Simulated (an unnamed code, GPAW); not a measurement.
# Optical response of a layer of NiHS2 (model structure), part 2 of 3

Wanted: the polarisability per area and the absorbance of a NiHS2 (model structure) sheet. The cell was made here by substitution or stacking, whether or not such a phase is known. The cell is first relaxed with the unnamed code.

GPAW 26.7.0; DFT, LDA, plane-wave PAW (GPAW data sets), scalar-relativistic, RPA, optical limit.

So far: The starting structure; Relaxation.

## 3. Ground state

First the ground state: is it a metal or has it a gap?

This step: DFT, LDA, plane-wave PAW (GPAW data sets), scalar-relativistic, ground state (GPAW 26.7.0).

The cell differs from the one that the last finished run ended in (c 31.244 → 18.990 Å).

Input file gs.py:

```python
from ase import Atoms
from ase.dft.bandgap import bandgap
from gpaw import GPAW, PW, FermiDirac

atoms = Atoms(['Ni', 'S', 'S', 'H'],
              cell=[[3.354162371586, -0.000000002628, 0.000000000000],
                    [1.677081188069, 2.904789820898, 0.000000000000],
                    [0.000000000000, 0.000000000000, 18.990391930000]],
              scaled_positions=[[0.666666666667, 0.666666666667, 0.467639331400],
                                [1.000000000000, 0.000000000000, 0.403366780600],
                                [0.333333333333, 0.333333333333, 0.523422554900],
                                [0.333333333333, 0.333333333333, 0.596633219400]],
              pbc=[True, True, False])
atoms.set_initial_magnetic_moments([1.0, 0.0, 0.0, 0.0])
atoms.calc = GPAW(mode=PW(450), xc='LDA', kpts={'size': (8, 8, 1), 'gamma': True},
                  occupations=FermiDirac(0.05), maxiter=150, txt='gs.txt')
print('energy (eV)', atoms.get_potential_energy())
print('Fermi level (eV)', atoms.calc.get_fermi_level())
print('valence electrons', atoms.calc.get_number_of_electrons())
print('gap (eV)', bandgap(atoms.calc, output=None)[0])
print('direct gap (eV)', bandgap(atoms.calc, direct=True, output=None)[0])
print('moments', atoms.get_magnetic_moments().round(3).tolist())
atoms.calc.write('gs.gpw')
```

Started as:

```sh
$ OMP_NUM_THREADS=1 python gs.py
```

Numbers of over 12 decimals in the logs are rounded to 6 here.

The program printed:

```text
__  _  _
 | _ |_)|_||  |
 |__||  | ||/\| - 26.7.0

Versions:
  Python: 3.12.14
  ASE:    3.29.0
  Numpy:  2.5.5
  Scipy:  1.18.1
  Libxc:  7.0.0

Input parameters:
  mode=PW(ecut=450.000000),
  kpts=MonkhorstPack(size=(8, 8, 1), gamma=True),
  maxiter=150,
  occupations=Occupations(name='fermi-dirac', width=0.05, fixmagmom=False),
  xc=XC(name='LDA')

Diagonalizing LCAO Hamiltonian
Converting LCAO to pw mode

        H

        S
             Ni

           S

Atoms  # Å, Bohr magnetons
|   | symbol |        x |         y |         z |    initial magnetic moments |
| 0 |     Ni | 3.354162 |  1.936527 |  8.880654 | ( 0.0000,  0.0000,  1.0000) |
| 1 |      S | 3.354162 | -0.000000 |  7.660093 | ( 0.0000,  0.0000,  0.0000) |
| 2 |      S | 1.677081 |  0.968263 |  9.939999 | ( 0.0000,  0.0000,  0.0000) |
| 3 |      H | 1.677081 |  0.968263 | 11.330299 | ( 0.0000,  0.0000,  0.0000) |

Unit cell  # Å
| periodic |        x |         y |         z |   lengths |    angles |
|      yes | 3.354162 | -0.000000 |  0.000000 |  3.354162 | 90.000000 |
|      yes | 1.677081 |  2.904790 |  0.000000 |  3.354162 | 90.000000 |
|       no | 0.000000 |  0.000000 | 18.990392 | 18.990392 | 60.000000 |

Number of symmetries: 6
Symmetry operations  # r_c * U_cc + t_c -> r_c
|   | kind |            matrix            |
| 0 |  E   |  1, 0, 0,  0, 1, 0,  0, 0, 1 |
| 1 |  σ   |  1,-1, 0,  0,-1, 0,  0, 0, 1 |
| 2 |  σ   |  0, 1, 0,  1, 0, 0,  0, 0, 1 |
| 3 |  C3  |  0,-1, 0,  1,-1, 0,  0, 0, 1 |
| 4 |  C3  | -1, 1, 0, -1, 0, 0,  0, 0, 1 |
| 5 |  σ   | -1, 0, 0, -1, 1, 0,  0, 0, 1 |

BZ-sampling:
  Number of BZ points: 64
  Number of IBZ points: 10

  Monkhorst-Pack size: [8, 8, 1]
  Monkhorst-Pack shift: [0.0625, 0.0625, 0.0]

K-points  # in reciprocal-cell coordinates
|   |                                coordinates |     weight |
| 0 | (  0.00000000,   0.00000000,   0.00000000) | 0.01562500 |
| 1 | (  0.12500000,   0.12500000,   0.00000000) | 0.09375000 |
| 2 | (  0.25000000,   0.12500000,   0.00000000) | 0.09375000 |
| 3 | (  0.25000000,   0.25000000,   0.00000000) | 0.09375000 |
| 4 | (  0.37500000,  -0.25000000,   0.00000000) | 0.09375000 |
| 5 | (  0.37500000,   0.25000000,   0.00000000) | 0.18750000 |
| 6 | (  0.37500000,   0.37500000,   0.00000000) | 0.09375000 |
| 7 | (  0.50000000,   0.25000000,   0.00000000) | 0.09375000 |
| 8 | (  0.50000000,   0.37500000,   0.00000000) | 0.18750000 |
| 9 | (  0.50000000,   0.50000000,   0.00000000) | 0.04687500 |

Plane wave coefficients: 4036
Cutoff: 450.000000 eV

Spin-components: 2 (collinear spins)
Bands:           21
Projectors:      19
Spin-degeneracy: 1
Datatype:        complex128

Parallelization:
  kpt:    1
  domain: 1
  band:   1

Density:
  Valence electrons: 29.0
  Components: 2
  Grid points: [18 18 96]
  Charge: 0.0  # |e|

Potential:
  Grid points: [18 18 96]

species:
  Ni:
    name:    Nickel
    id:
    Z:       28.0
    valence: 16
    core:    12
    charge:  0.0  # [|e|]
    compensation charges:
      type: gauss
      rc: 0.36  # [Å]
      lmax: 2
    cutoffs:
      filter: 2.14  # [Å]
      core: 1.98  # [Å]
    projectors
    | kind |    occ | energy [eV] | rcut [Å] |
    |   4s |  2.000 |      -5.858 |    1.164 |
    |   3p |  6.000 |     -71.266 |    1.207 |
    |   4p |  0.000 |      -1.338 |    1.207 |
    |   3d |  8.000 |      -9.141 |    1.138 |
    |    s |        |      21.353 |    1.164 |
    |    d |        |      18.071 |    1.138 |

    Using partial waves for Ni as LCAO basis

  S:
    name:    Sulfur
    id:
    Z:       16.0
    valence: 6
    core:    10
    charge:  0.0  # [|e|]
    compensation charges:
      type: gauss
      rc: 0.24  # [Å]
      lmax: 2
    cutoffs:
      filter: 1.77  # [Å]
      core: 1.66  # [Å]
    projectors
    | kind |    occ | energy [eV] | rcut [Å] |
    |   3s |  2.000 |     -17.278 |    0.974 |
    |   3p |  4.000 |      -7.106 |    0.979 |
    |    s |        |       9.933 |    0.974 |
    |    p |        |      20.105 |    0.979 |
    |    d |        |       0.000 |    0.900 |

    Using partial waves for S as LCAO basis

  H:
    name:    Hydrogen
    id:
    Z:       1.0
    valence: 1
    core:    0
    charge:  0.0  # [|e|]
    compensation charges:
      type: gauss
      rc: 0.15  # [Å]
      lmax: 2
    cutoffs:
      filter: 0.85  # [Å]
      core: 0.53  # [Å]
    projectors
    | kind |    occ | energy [eV] | rcut [Å] |
    |   1s |  1.000 |      -6.353 |    0.476 |
    |    s |        |      20.858 |    0.476 |
    |    p |        |       0.000 |    0.476 |

    Using partial waves for H as LCAO basis

Reference energy: -62961.892715  # eV

eigensolver:
  PPCG
  Converge bands: occupied
  niter=2

density mixing:
  MSR1-Mixer
  Pratt-step length: 0.05
  Maximum mixing coefficient: 0.75
  Old densities: 10
  SVD Regularization: 0.005
  Good broyden scale: 1.0
  Trust region scale: 1.0
  Backstep threshold: 4.0
  History deletion threshold: 6.0
  Fourier metric: weight=20.0, sigma=0.015

occupation numbers:
  Fermi-Dirac:
    width: 0.0500  # eV

poisson solver:
  ecut: 3600.000000  # eV

xc functional:
  name: None

convergence criteria:
- Maximum [total energy] change in last 3 cyles: 0.0005 eV / valence electron
- Maximum integral of absolute [dens]ity change: 0.0001 electrons / valence electron
- Maximum integral of absolute [eigenst]ate change: 4e-08 eV^2 / valence electron
maximum number of iterations: 150

SCF iterations
|iter     |      energy | eigst |  dens |  magmom |
|iter:   1||  -22.313854 | +0.51 |       |  +1.0004|
|iter:   2||  -21.973518 | -0.85 | -0.99 |  +0.9754|
|iter:   3||  -21.632934 | -1.33 | -1.06 |  +0.8866|
|iter:   4||  -21.661967 | -1.57 | -1.27 |  +0.7805|
|iter:   5||  -21.593462 | -1.60 | -1.46 |  +0.7062|
|iter:   6||  -21.549604 | -2.31 | -1.61 |  +0.6169|
|iter:   7||  -21.553637 | -3.22 | -2.24 |  +0.5554|
|iter:   8||  -21.555226c| -3.43 | -2.24 |  +0.4372|
|iter:   9||  -21.556694c| -4.02 | -2.45 |  +0.3359|
|iter:  10||  -21.557628c| -4.21 | -2.57 |  +0.2235|
|iter:  11||  -21.557856c| -4.42 | -2.70 |  +0.1341|
|iter:  12||  -21.558025c| -4.73 | -2.99 |  +0.0559|
|iter:  13||  -21.558059c| -5.14 | -3.45 |  +0.0089|
|iter:  14||  -21.558062c| -5.90 | -3.90 |  +0.0019|
|iter:  15||  -21.558062c| -6.44 | -4.41c|  -0.0015|
|iter:  16||  -21.558062c| -6.98 | -4.62c|  -0.0008|
|iter:  17||  -21.558062c| -7.37 | -5.05c|  -0.0004|
|iter:  18||  -21.558062c| -7.59c| -5.42c|  +0.0000|

Converged in 18 steps
Energy contributions relative to reference atoms: (reference = -62961.892715)

Energy contributions:
  Kinetic:          21.446738
  Coulomb:         -18.974716
  Zero:              0.100384
  External:          0.000000
  Xc:              -24.116873
  Entropy:          -0.027189
  Spinorbit:         0.000000
  ----------------------------
  Free energy:     -21.571656
  Extrapolated:    -21.558062

dipole moment: (4.785227, -9.662485, 0.208178)  # |e|*Ang

Total magnetic moment: (0.000000, 0.000000, 0.000003)

Local magnetic moments
|        x |        y |         z |
| 0.000000 | 0.000000 |  0.000003 |  # Ni   0
| 0.000000 | 0.000000 |  0.000004 |  # S    1
| 0.000000 | 0.000000 | -0.000007 |  # S    2
| 0.000000 | 0.000000 |  0.000000 |  # H    3

Fermi level: -1.334
Eigenvalues  # (at kpt = [0.000, 0.000, 0.000])
| band index |      eig [eV] | occ [0-1] |      eig [eV] | occ [0-1] |
|          0 |       -65.620 |     1.000 |       -65.620 |     1.000 |
|        ... |               |           |               |           |
|          6 |        -6.486 |     1.000 |        -6.486 |     1.000 |
|          7 |        -6.486 |     1.000 |        -6.486 |     1.000 |
|          8 |        -4.665 |     1.000 |        -4.665 |     1.000 |
|          9 |        -4.207 |     1.000 |        -4.207 |     1.000 |
|         10 |        -4.206 |     1.000 |        -4.206 |     1.000 |
|         11 |        -2.999 |     1.000 |        -2.999 |     1.000 |
|         12 |        -2.276 |     1.000 |        -2.276 |     1.000 |
|         13 |        -2.276 |     1.000 |        -2.276 |     1.000 |
|         14 |        -0.083 |     0.000 |        -0.083 |     0.000 |
|         15 |        -0.083 |     0.000 |        -0.083 |     0.000 |
|         16 |         0.410 |     0.000 |         0.410 |     0.000 |
|         17 |         2.184 |     0.000 |         2.184 |     0.000 |
|         18 |         3.013 |     0.000 |         3.013 |     0.000 |
|         19 |         3.422 |     0.000 |         3.422 |     0.000 |
|         20 |         4.408 |     0.000 |         4.408 |     0.000 |

No gap
No difference between direct/indirect transitions
vacuum-level: 3.197  # V

--- standard output ---
energy (eV) -21.558062
Fermi level (eV) -1.333529
valence electrons 29.0
gap (eV) 0.0
direct gap (eV) 0.0
moments [0.0, 0.0, -0.0, 0.0]
```

Numbers from this step:

```
energy       : -21.56 eV
Fermi energy : -1.334 eV
electrons    : 29
```

There are states at the Fermi level within the smearing, so the occupations stay smeared and the carriers get a Drude term.

## 4. Bands for the response

At the fixed density, many empty bands are solved on the mesh of the response, since the spectrum sums over them.

This step: DFT, LDA, plane-wave PAW (GPAW data sets), scalar-relativistic, bands at fixed density (GPAW 26.7.0).

Input file nscf.py:

```python
from ase.dft.bandgap import bandgap
from gpaw import GPAW, FermiDirac

calc = GPAW('gs.gpw').fixed_density(kpts={'size': (24, 24, 1), 'gamma': True}, nbands=59, convergence={'bands': 53},
                                    occupations=FermiDirac(0.05), txt='nscf.txt')
print('gap (eV)', bandgap(calc, output=None)[0])
print('direct gap (eV)', bandgap(calc, direct=True, output=None)[0])
print('top band over the Fermi level (eV)', min(calc.get_eigenvalues(kpt=k)[52] for k in range(len(calc.get_ibz_k_points()))) - calc.get_fermi_level())
calc.write('full.gpw', mode='all')
```

Started as:

```sh
$ OMP_NUM_THREADS=1 python nscf.py
```

The program printed:

```text
Diagonalizing LCAO Hamiltonian
Converting LCAO to pw mode
convergence criteria:
- Maximum integral of absolute [eigenst]ate change: 4e-08 eV^2 / valence electron
maximum number of iterations: 150

SCF iterations
|iter     |      energy | eigst |  dens |  magmom |
|iter:   1||             | +3.51 |       |  +0.0000|
|iter:   2||             | +2.31 |       |  +0.0000|
|iter:   3||             | +1.57 |       |  +0.0000|
|iter:   4||             | +0.58 |       |  +0.0000|
|iter:   5||             | -0.26 |       |  +0.0000|
|iter:   6||             | -1.19 |       |  +0.0000|
|iter:   7||             | -1.94 |       |  +0.0000|
|iter:   8||             | -2.77 |       |  +0.0000|
|iter:   9||             | -3.48 |       |  +0.0000|
|iter:  10||             | -4.20 |       |  +0.0000|
|iter:  11||             | -4.80 |       |  +0.0000|
|iter:  12||             | -5.42 |       |  +0.0000|
|iter:  13||             | -5.92 |       |  +0.0000|
|iter:  14||             | -6.40 |       |  +0.0000|
|iter:  15||             | -6.77 |       |  +0.0000|
|iter:  16||             | -7.16 |       |  +0.0000|
|iter:  17||             | -7.47c|       |  +0.0000|
SCF steps: 17
  __  _  _
 | _ |_)|_||  |
 |__||  | ||/\| - 26.7.0

Versions:
  Python: 3.12.14
  ASE:    3.29.0
  Numpy:  2.5.5
  Scipy:  1.18.1
  Libxc:  7.0.0

Input parameters:
  mode=PW(ecut=450.000000),
  convergence={'bands': 53},
  gpts=array([18, 18, 96]),
  kpts=MonkhorstPack(size=(24, 24, 1), gamma=True),
  maxiter=150,
  nbands=59,
  occupations=Occupations(name='fermi-dirac', width=0.05, fixmagmom=False),
  parallel={},
  xc=XC(name='LDA')

--- standard output ---
gap (eV) 0.0
direct gap (eV) 0.0
top band over the Fermi level (eV) 19.353398
```

[end of part 2 of 3]

[Machine, clock and banner lines and Python warnings are left out of the logs.]

[Logs are printed without paths, hosts, clocks, repeated set-up lines and the standing remarks that a program may print on its own settings, such as how far it seeks lower states.]

[Hosts, paths, dates, database ids (printed as entryN), source tags and the programs' standing remarks are cut or masked in the printed files.]
